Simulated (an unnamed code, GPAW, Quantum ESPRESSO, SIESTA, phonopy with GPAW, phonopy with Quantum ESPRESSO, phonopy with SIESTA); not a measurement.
# ZrO2 (Cubic zirconia): modes at Γ in several programs

Wanted: relaxed cell and Γ modes of ZrO2 (Cubic zirconia), from more than one program.

Method: DFT PBE, scalar-relativistic, plane waves, PAW (first level), in the unnamed code.

The database entry behind the starting cell differs from later determinations by our own check (about 0.5 % short), so it need not match the best structure at ambient conditions.

**1. The structure**

The structure is cubic, space group Fm-3m (No. 225). The conventional cell has a = 5.070 Å, b = 5.070 Å, c = 5.070 Å, α = 90.00°, β = 90.00°, γ = 90.00°. Nearest to Zr lie 8 O at 2.20 Å. O has 4 Zr at 2.20 Å nearest. Farther neighbours and most contacts between anions are not listed.

Structure file:

```cif
data_structure
_symmetry_space_group_name_H-M 'Fm-3m'
_symmetry_Int_Tables_number 225
_cell_length_a 5.0700
_cell_length_b 5.0700
_cell_length_c 5.0700
_cell_angle_alpha 90.000
_cell_angle_beta 90.000
_cell_angle_gamma 90.000
_cell_volume 130.32
loop_
_atom_site_label
_atom_site_type_symbol
_atom_site_symmetry_multiplicity
_atom_site_Wyckoff_symbol
_atom_site_fract_x
_atom_site_fract_y
_atom_site_fract_z
_atom_site_occupancy
Zr1 Zr 4 a 0.00000 0.00000 0.00000 1
O1 O 8 c 0.75000 0.25000 0.75000 1
```

**2. A probe with smearing**

A cheap run with smearing and empty bands tells whether the crystal has a gap, which sets the smearing width and the k meshes later on.

File input.yaml:

```yaml
crystal:
  lattice:
    - [-2.535, 0.0, 2.535]
    - [0.0, 2.535, 2.535]
    - [-2.535, 2.535, 0.0]
  atoms:
    - { symbol: Zr, position: [0.0, 0.0, 0.0] }
    - { symbol: O, position: [0.75, 0.75, 0.75] }
    - { symbol: O, position: [0.25, 0.25, 0.25] }
kpoints:
  mp_grid: { grid: [6, 6, 6] }
hamiltonian:
  xc: pbe
scf:
  occupations: { method: gaussian, width: 0.1 }
output:
  forces: true
  stress: true
  eigenvalues: true
```

Started as:

```console
> dft run input.yaml --threads 2 --pin off --max-ram 5120MiB --backend cpu --events-out ev --progress --plain --runs-dir out
```

Numbers of over 12 decimals in the logs are rounded to 6 here.

What it wrote:

```text
Engine: dft, x86_64-unknown-linux-gnu
Pseudopotentials: kind: paw
Pseudopotential: Zr, paw, valence charge 12, recommended cutoff 420 eV (normal), Zr.paw
Pseudopotential: O, paw, valence charge 6, recommended cutoff 420 eV (normal), O.paw
Functional definition: PBE
  parameter kappa = 0.804
  parameter beta = 0.066725
  exchange = pbe_x(kappa = kappa, mu = beta*pi^2/3)
  correlation = pbe_c(beta = beta)
Crystal: 3 atoms, lattice volume = 32.581 Å³
Basis set: ecut = 420 eV, 609 PW (Γ), exchange–correlation on 48×48×48 points (8 copies of the dense FFT grid, shifted against one another)
Bands: 16, of which v1, the nominal top of the filled ones, is band 12 counted from 1 (11 counted from 0)
Symmetry: 48 space group operations
Space group: Fm-3m (ITA 225), of the structure as read, at distance tolerance 3.2e-5 Å
k-points: 16 of 216
Non-local potential: Zr, projectors of the file, l = 0: 3, l = 1: 2, l = 2: 2, l = 3: 2
[...]
E_ewald      = -1845.751294
  E_smearing   = -0.000000  (= −TS)
  E_closure    = 0.000000  (closes the sum)
  Σ components = -5323.801830   (vs F -5323.801830, Δ=0.00e0)
--- Forces (eV/Å), atoms counted from 1 ---
  atom   1  Zr     0.00000000     0.00000000    -0.00000000
  atom   2  O      0.00000000     0.00000000    -0.00000000
  atom   3  O      0.00000000    -0.00000000     0.00000000
  max |Σ_I F_I| component: 2.31e-18 eV/Å
--- Stress (GPa, compression-positive) ---
        6.763398      -0.000000      -0.000000
       -0.000000       6.763398       0.000000
        0.000000      -0.000000       6.763398
  P = ⅓ Tr σ = 6.7634 GPa (67.634 kbar)
--- Band table (eV; the first three rows and the last of 16) ---
  k-point 0: bands = [... 8 lower, 7.0461, 11.8102, 11.8102, 11.8102, 15.7383, 15.7383, 19.0149, 21.8531]
  k-point 1: bands = [... 8 lower, 7.7723, 11.2074, 11.3587, 11.3587, 16.1913, 16.1913, 19.6158, 21.1805]
  k-point 2: bands = [... 8 lower, 9.1616, 10.2665, 10.8101, 10.8101, 16.5166, 16.5166, 18.7429, 21.0020]
  k-point 15: bands = [... 8 lower, 9.5537, 10.3704, 10.9162, 12.1958, 16.6172, 17.0958, 18.4694, 19.1262]
[key lines of the parts left out:]
SCF converged after 6 iterations
Free energy (F): -5323.801830 eV
Fermi energy:    14.042552 eV
```

It took 2.2 s on 2 threads of Intel Xeon Platinum 8375C at 2.90GHz (Ice Lake), shared host; peak memory 0.47 GiB.

Numbers from this step:

- pressure: 6.763 GPa
- gap on the k-mesh: 3.393 eV
- volume per atom: 10.86 Å³

A gap of 3.4 eV opens on this mesh, so the crystal is taken as an insulator; the start stands at 6.8 GPa.

**3. Relaxation**

Harmonic phonons need atoms free of forces, and the cell at zero pressure is wanted, so the reference level first brings cell and atoms to rest.

input.yaml, the sections that differ from step 2:

```yaml
scf:
  occupations: { method: gaussian, width: 0.02 }
output:
  forces: true
  stress: true
  eigenvalues: true
  write_density: true
  write_potential: true
  elf: true
  volumetric_format: npy
relax:
  adjacent_minimum: "off"
  f_tol: 0.005
  max_steps: 80
  cell: { stress_tol: 0.05 }
# crystal, kpoints, hamiltonian: as in step 2
```

What it wrote:

```text
[...]
Crystal: 3 atoms, lattice volume = 32.581 Å³
Basis set: ecut = 420 eV, 609 PW (Γ), exchange–correlation on 48×48×48 points (8 copies of the dense FFT grid, shifted against one another)
Bands: 16, of which v1, the nominal top of the filled ones, is band 12 counted from 1 (11 counted from 0)
Symmetry: 48 space group operations
[...]
k-points: 16 of 216
[...]
SCF iter   1: F=—  HF=-5323.801799 eV  |F-HF|=—  |Δ(HF+E_count)|=         —  Δρ=2.26e-3  dr2=1.10e-3  ethr=1.77e-3  ⟨swp⟩=6.0  Hψ=1228  notcnv=0
[...]
SCF iter   6: F=-5323.801830 eV  HF=-5323.801830 eV  |F-HF|=8.55e-11  |Δ(HF+E_count)|=   2.77e-8  Δρ=1.42e-6  dr2=4.52e-10  ethr=5.19e-11  ⟨swp⟩=4.9  Hψ=1449  notcnv=0
SCF 1 converged in 6 iterations: F = -5323.801830 eV  dr2 = 4.52e-10
[...]
relax step   1: F+E_penalty+E_count = -5323.80182966 eV  Δ(F+E_penalty+E_count) = +0.000e0 eV  max|allowed force component| = 5.011e-18 eV/Å  Δτ_max = 0.0000 Å  P = +6.763 GPa  Ω = 32.581 Å³  (6 SCF iters, dr2 threshold 1.00e-7 eV, accepted)
[...]
relax step   2: F+E_penalty+E_count = -5323.81472423 eV  Δ(F+E_penalty+E_count) = -1.289e-2 eV  max|allowed force component| = 5.011e-18 eV/Å  Δτ_max = 0.0000 Å  P = -1.079 GPa  Ω = 33.590 Å³  energy of the carried Pulay correction = -4.405e-3 eV  (5 SCF iters, dr2 threshold 3.00e-7 eV, accepted)
[...]
relax step   4: F+E_penalty+E_count = -5323.82026703 eV  Δ(F+E_penalty+E_count) = -4.430e-3 eV  max|allowed force component| = 4.240e-18 eV/Å  Δτ_max = 0.0000 Å  P = +0.181 GPa  Ω = 33.447 Å³  stress off target by 1.81e-1 GPa  SCF on the basis re-selected at this cell (its energy is not comparable with the rows above)  (6 SCF iters)
[...]
relax step   6: F+E_penalty+E_count = -5323.82017652 eV  Δ(F+E_penalty+E_count) = -1.374e-9 eV  max|allowed force component| = 5.397e-18 eV/Å  Δτ_max = 0.0000 Å  P = +0.006 GPa  Ω = 33.472 Å³  stress off target by 5.62e-3 GPa  SCF on the basis re-selected at this cell (its energy is not comparable with the rows above)  (7 SCF iters)
[...]
SCF converged after 7 iterations
Free energy (F): -5323.820177 eV
[...]
Internal energy: -5323.820177 eV  (E = F + TS)
E sigma→0 (E₀):  -5323.820177 eV
Fermi energy:    13.565612 eV
[...]
--- Stress (GPa, compression-positive) ---
        0.005620      -0.000000      -0.000000
        0.000000       0.005620      -0.000000
       -0.000000      -0.000000       0.005620
  P = ⅓ Tr σ = 0.0056 GPa (0.056 kbar)
--- Band table (eV; the first three rows and the last of 16) ---
  k-point 0: bands = [... 8 lower, 6.7632, 11.3794, 11.3794, 11.3794, 15.2242, 15.2242, 18.3742, 21.0881]
  k-point 1: bands = [... 8 lower, 7.4547, 10.7807, 10.9435, 10.9435, 15.6529, 15.6529, 18.9818, 20.4539]
  k-point 2: bands = [... 8 lower, 8.7902, 9.8466, 10.4007, 10.4007, 15.9618, 15.9618, 18.1040, 20.2787]
  k-point 15: bands = [... 8 lower, 9.1608, 9.9743, 10.5124, 11.7621, 16.0644, 16.5154, 17.7927, 18.4536]
--- Relaxed structure (4 steps of the walk, 4 accepted, 2 SCFs on fresh bases) ---
  F+E_penalty+E_count = -5323.82017652 eV   max|allowed force component| = 5.397e-18 eV/Å   (the final SCF, on the basis selected at the relaxed cell)
  cell:  # Å, volume = 33.4721 Å³
    - [-2.557904, 0, 2.557904]
    - [0, 2.557904, 2.557904]
    - [-2.557904, 2.557904, 0]
  atoms:
    - { symbol: Zr, position: [0, 0, 0] }
    - { symbol: O, position: [0.750000, 0.750000, 0.750000] }
    - { symbol: O, position: [0.250000, 0.250000, 0.250000] }
```

Run time: 2.1 s. Hardware: 2 threads; peak memory 0.51 GiB.

The steps of the relaxation:

| step | energy less that of the first step (eV) | largest force component (eV/Å) | pressure (GPa) | volume (Å³) |
| --- | --- | --- | --- | --- |
| 1 | 0.0000 | 0.0000 | 6.76 | 32.58 |
| 2 | -0.0129 | 0.0000 | -1.08 | 33.59 |
| 3 | -0.0140 | 0.0000 | -0.04 | 33.45 |
| 4* | -0.0184 | 0.0000 | 0.18 | 33.45 |
| 5 | -0.0183 | 0.0000 | 0.00 | 33.47 |
| 6* | -0.0183 | 0.0000 | 0.01 | 33.47 |

Relaxation steps marked * repeat the geometry before them on a plane-wave basis chosen anew for their cell, so energy and pressure can jump there.

Forces are held to the 48 operations that the run works with; a distortion that breaks them can't arise in this run.

| conventional cell, symmetrised | before | after | change |
| --- | --- | --- | --- |
| a (Å) | 5.070 | 5.116 | +0.9 % |
| b (Å) | 5.070 | 5.116 | +0.9 % |
| c (Å) | 5.070 | 5.116 | +0.9 % |
| volume (Å³/atom) | 10.86 | 11.16 | +2.7 % |

The relaxed structure:

```
Zr O
1.0
    -2.55790    0.00000    2.55790
     0.00000    2.55790    2.55790
    -2.55790    2.55790    0.00000
Zr O
1 2
Direct
  0.00000 0.00000 0.00000
  0.75000 0.75000 0.75000
  0.25000 0.25000 0.25000
```

Numbers from this step:

| Quantity | Value |
| --- | --- |
| pressure | 0.005620 GPa |
| gap on the k-mesh | 3.317 eV |
| volume per atom | 11.16 Å³ |

**4. Tight relaxation**

Linear response wants forces and stress near zero, so the relaxation is tightened. Mesh or smearing change with it, which can move the cell a little.

File input.yaml:

```yaml
crystal:
  lattice:
    - [-2.5579041973, 0.0, 2.5579041973]
    - [0.0, 2.5579041973, 2.5579041973]
    - [-2.5579041973, 2.5579041973, 0.0]
  atoms:
    - { symbol: Zr, position: [0.0, 0.0, 0.0] }
    - { symbol: O, position: [0.75, 0.75, 0.75] }
    - { symbol: O, position: [0.25, 0.25, 0.25] }
kpoints:
  mp_grid: { grid: [8, 8, 8] }
hamiltonian:
  xc: pbe
scf:
  occupations: { method: fixed }
output:
  forces: true
  stress: true
  eigenvalues: true
relax:
  adjacent_minimum: "off"
  f_tol: 0.001
  max_steps: 60
  cell: { stress_tol: 0.01 }
```

What it wrote:

```text
[...]
Crystal: 3 atoms, lattice volume = 33.472 Å³
Basis set: ecut = 420 eV, 645 PW (Γ), exchange–correlation on 50×50×50 points (8 copies of the dense FFT grid, shifted against one another)
Bands: 16, of which v1, the nominal top of the filled ones, is band 12 counted from 1 (11 counted from 0)
Symmetry: 48 space group operations
[...]
k-points: 29 of 512
[...]
SCF iter   1: F=—  HF=-5323.820874 eV  |F-HF|=—  |Δ(HF+E_count)|=         —  Δρ=2.19e-3  dr2=1.11e-3  ethr=1.77e-3  ⟨swp⟩=4.0  Hψ=2042  notcnv=0  defer=58
[...]
SCF iter   6: F=-5323.820366 eV  HF=-5323.820366 eV  |F-HF|=8.01e-10  |Δ(HF+E_count)|=   4.87e-8  Δρ=2.35e-6  dr2=1.30e-9  ethr=5.04e-11  ⟨swp⟩=4.5  Hψ=2219  notcnv=0
SCF 1 converged in 6 iterations: F = -5323.820366 eV  dr2 = 1.30e-9
[...]
relax step   1: F+E_penalty+E_count = -5323.82036618 eV  Δ(F+E_penalty+E_count) = +0.000e0 eV  max|allowed force component| = 1.542e-18 eV/Å  Δτ_max = 0.0000 Å  P = +0.006 GPa  Ω = 33.472 Å³  (6 SCF iters, dr2 threshold 1.00e-7 eV, accepted)
[...]
SCF 2 converged in 8 iterations: F = -5323.820366 eV  dr2 = 7.07e-13
relax step   2: F+E_penalty+E_count = -5323.82036618 eV  Δ(F+E_penalty+E_count) = -7.294e-10 eV  max|allowed force component| = 3.084e-18 eV/Å  Δτ_max = 0.0000 Å  P = +0.006 GPa  Ω = 33.472 Å³  stress off target by 6.34e-3 GPa  SCF on the basis re-selected at this cell (its energy is not comparable with the rows above)  (8 SCF iters)
[...]
SCF converged after 8 iterations
Free energy (F): -5323.820366 eV
[...]
Internal energy: -5323.820366 eV  (E = F + TS)
E sigma→0 (E₀):  -5323.820366 eV
Fermi energy:    11.906990 eV
[...]
--- Stress (GPa, compression-positive) ---
        0.006336       0.000000      -0.000000
        0.000000       0.006336       0.000000
        0.000000       0.000000       0.006336
  P = ⅓ Tr σ = 0.0063 GPa (0.063 kbar)
--- Band table (eV; the first three rows and the last of 29) ---
  k-point 0: bands = [... 8 lower, 6.7632, 11.3793, 11.3793, 11.3793, 15.2242, 15.2242, 18.3742, 21.0881]
  k-point 1: bands = [... 8 lower, 7.1697, 11.0131, 11.1069, 11.1069, 15.4997, 15.4997, 18.8437, 20.5888]
  k-point 2: bands = [... 8 lower, 8.1327, 10.2836, 10.6253, 10.6253, 15.8961, 15.8961, 18.6220, 20.4559]
  k-point 28: bands = [... 8 lower, 9.5560, 9.5560, 10.5484, 11.7098, 16.2834, 16.4118, 18.0640, 18.0640]
--- Relaxed structure (1 steps of the walk, 1 accepted, 1 SCFs on fresh bases) ---
[...]
cell:  # Å, volume = 33.4721 Å³
    - [-2.5579041973, 0.0, 2.5579041973]
    - [0.0, 2.5579041973, 2.5579041973]
    - [-2.5579041973, 2.5579041973, 0.0]
  atoms:
    - { symbol: Zr, position: [0.0, 0.0, 0.0] }
    - { symbol: O, position: [0.750000, 0.750000, 0.750000] }
    - { symbol: O, position: [0.25, 0.25, 0.25] }
```

Elapsed: 1.1 s, on 2 threads; peak memory 0.51 GiB; 2 s of CPU time.

Little changed from the start: no atom moved by 0.005 Å and no cell edge by 0.1 %.

Numbers from this step:

* pressure: 0.006336 GPa

The pressure is down to 0.006 GPa, small enough for phonons.

**5. Linear response in the unnamed code**

Linear response needs no supercell and no finite shift, so it serves as the reference. The response to a field is asked too, for the Born charges and infrared strengths.

input.yaml, the sections that differ from step 4:

```yaml
output:
  eigenvalues: true
phonons:
  method: dfpt
  dielectric: true
  rigid_motions: translations
# crystal, kpoints, hamiltonian, scf: as in step 4
# relax: removed
```

What it wrote:

```text
[...]
Crystal: 3 atoms, lattice volume = 33.472 Å³
Basis set: ecut = 420 eV, 645 PW (Γ), exchange–correlation on 50×50×50 points (8 copies of the dense FFT grid, shifted against one another)
Bands: 16, of which v1, the nominal top of the filled ones, is band 12 counted from 1 (11 counted from 0)
Symmetry: 48 space group operations
k-points: 95 of 512 (irreducible under 4 space group operations, time reversal used)
[...]
SCF iter   1: F=—  HF=-5323.821120 eV  |F-HF|=—  |Δ(HF+E_count)|=         —  Δρ=2.16e-3  dr2=1.08e-3  ethr=1.77e-3  ⟨swp⟩=4.0  Hψ=6643  notcnv=0  defer=190
[...]
SCF iter   7: F=-5323.820366 eV  HF=-5323.820366 eV  |F-HF|=5.46e-12  |Δ(HF+E_count)|=  7.28e-12  Δρ=5.64e-7  dr2=4.57e-11  ethr=1.00e-12  ⟨swp⟩=7.8  Hψ=8465  notcnv=0
SCF 1 converged in 7 iterations: F = -5323.820366 eV  dr2 = 4.57e-11
[...]
DFPT response loops at Γ: preconditioner auto → none (the input reference at scf.mixing.eps_inf says where Resta's filter doesn't serve); β = 0.50; Broyden in place of MSR1
SCF converged after 7 iterations
Free energy (F): -5323.820366 eV
[...]
Internal energy: -5323.820366 eV  (E = F + TS)
E sigma→0 (E₀):  -5323.820366 eV
Fermi energy:    11.906988 eV
[...]
--- Band table (eV; the first three rows and the last of 95) ---
  k-point 0: bands = [... 8 lower, 6.7632, 11.3793, 11.3793, 11.3793, 15.2242, 15.2242, 18.3743, 21.0881]
  k-point 1: bands = [... 8 lower, 7.1697, 11.0131, 11.1069, 11.1069, 15.4997, 15.4997, 18.8437, 20.5888]
  k-point 2: bands = [... 8 lower, 8.1327, 10.2836, 10.6253, 10.6253, 15.8961, 15.8961, 18.6220, 20.4559]
  k-point 94: bands = [... 8 lower, 8.7878, 10.4179, 10.4179, 11.9070, 15.6537, 16.5606, 17.6002, 19.0541]
--- Phonons (Γ-DFPT): 2 representative perturbations + reference, on 95 of 512 k-points (Σ response iterations 6) ---
  k mesh reduced under 4 symmetry operations, with k and −k counted as one. Each operation leaves every solved perturbation unchanged. A smaller set is not considered because the run solves the response to a homogeneous field
  ASR residual: 3.409e-4 → 0.000e0 eV/Å²; symmetrization residual: 2.055e-7 eV/Å²
  ASR residual per site (eV/Å²): 2.68e-4 3.41e-4 3.41e-4
  Γ frequencies (cm⁻¹): 0.00 0.00 0.00 219.60 219.60 219.60 548.74 548.74 548.74
  ε∞ (high-frequency dielectric tensor):
        5.814451    -0.000000     0.000000
        0.000000     5.814451     0.000000
        0.000000    -0.000000     5.814451
  ε⁰ (static dielectric tensor: ions relaxed, cell fixed):
       48.315816     0.000000     0.000000
        0.000000    48.315816     0.000000
        0.000000     0.000000    48.315816
  ε⁰ − ε∞ (ionic part):
       42.501365     0.000000     0.000000
        0.000000    42.501365     0.000000
        0.000000     0.000000    42.501365
  softest optical mode at Γ: 219.60 cm⁻¹; the repairs (sum rule, projections) moved no ω² at Γ by more than (2.41 cm⁻¹)²
  Born effective charges Z* (e; rows j = field, columns β = displacement):
    site 0:
         5.74700   -0.00000   -0.00000
        -0.00000    5.74700   -0.00000
        -0.00000   -0.00000    5.74700
    site 1:
        -2.87350   -0.00000    0.00000
         0.00000   -2.87350    0.00000
        -0.00000    0.00000   -2.87350
    site 2:
        -2.87350    0.00000   -0.00000
         0.00000   -2.87350    0.00000
         0.00000    0.00000   -2.87350
  Z* charge neutrality: 1.586e-5 e pre-enforcement
  k-mesh period / interband length: 28.9 Å / 1.34 Å = 21.67 at k = (0.0000, 0.0000, 0.0000), direct gap 3.845 eV — 14 or more, which is no proof of convergence
  optical modes at Γ without the LO–TO term, one row a degenerate level:
      ω (cm⁻¹)  modes    IR ((D/Å)²/amu)
        219.60      3            96.4993
        548.74      3             0.0000
  optical modes at Γ + LO–TO along q̂ = [1.0000, 0.0000, 0.0000]:
      ω (cm⁻¹)  modes    IR ((D/Å)²/amu)
        219.60      2            64.3329
        548.74      3             0.0000
        633.04      1            32.1664
  optical modes at Γ + LO–TO along q̂ = [0.0000, 1.0000, 0.0000]:
      ω (cm⁻¹)  modes    IR ((D/Å)²/amu)
        219.60      2            64.3329
        548.74      3             0.0000
        633.04      1            32.1664
  optical modes at Γ + LO–TO along q̂ = [0.0000, 0.0000, 1.0000]:
      ω (cm⁻¹)  modes    IR ((D/Å)²/amu)
        219.60      2            64.3329
        548.74      3             0.0000
        633.04      1            32.1664
```

The job ended after 9.7 s (2 threads; peak memory 0.72 GiB).

Numbers from this step:

```
sum-rule residual before enforcement             : 3.41e-4 eV/Å²
miss of the charge sum rule                      : 1.59e-5 e
highest optical zone-centre mode (no LO-TO term) : 548.7 cm⁻¹
lowest optical zone-centre mode                  : 219.6 cm⁻¹
mean high-frequency dielectric constant          : 5.814
largest Born charge in size (third of the trace) : 5.747 e
mean static dielectric constant                  : 48.32
highest mode moved by the LO-TO term             : 633.0 cm⁻¹
```

No LO-TO term; unit eigenvectors of the mass-weighted matrix. The modes at Γ (shares of kinetic energy by element, %):

| mode | frequency (cm⁻¹) | symmetry | Zr % | O % |
| --- | --- | --- | --- | --- |
| 1 | 0.0 | T1u | 74 | 26 |
| 2 | 0.0 | T1u | 74 | 26 |
| 3 | 0.0 | T1u | 74 | 26 |
| 4 | 219.6 | T1u | 26 | 74 |
| 5 | 219.6 | T1u | 26 | 74 |
| 6 | 219.6 | T1u | 26 | 74 |
| 7 | 548.7 | T2g | 0 | 100 |
| 8 | 548.7 | T2g | 0 | 100 |
| 9 | 548.7 | T2g | 0 | 100 |

Displacements in mode 4 (219.6 cm⁻¹), the largest set to 1:
```
Zr1  0.00 -0.05 -0.35
O2   0.00  0.13  1.00
O3   0.00  0.13  1.00
```

Displacements in mode 8 (548.7 cm⁻¹), the largest set to 1:
```
Zr1  0.00  0.00  0.00
O2  -0.02 -0.30  1.00
O3   0.02  0.30 -1.00
```

Transverse modes. Lines of the infrared spectrum (strongest = 100):

| position (cm⁻¹) | label | IR intensity ((D/Å)²/amu), degenerate modes summed, relative |
| --- | --- | --- |
| 220 | T1u | 100 |
| 549 | T2g | 0.0 |

The lowest optical mode at Γ lies at 220 cm⁻¹.

[end of part 1 of 3]

[Host names and launcher messages were left out of these logs when they were recorded.]

[Logs are printed without paths, hosts, clocks, repeated set-up lines and the standing remarks that a program may print on its own settings, such as how far it seeks lower states.]

[Hosts, paths, dates, database ids (printed as entryN), source tags and the programs' standing remarks are cut or masked in the printed files.]

[This study's Quantum ESPRESSO runs used version 7.5.]
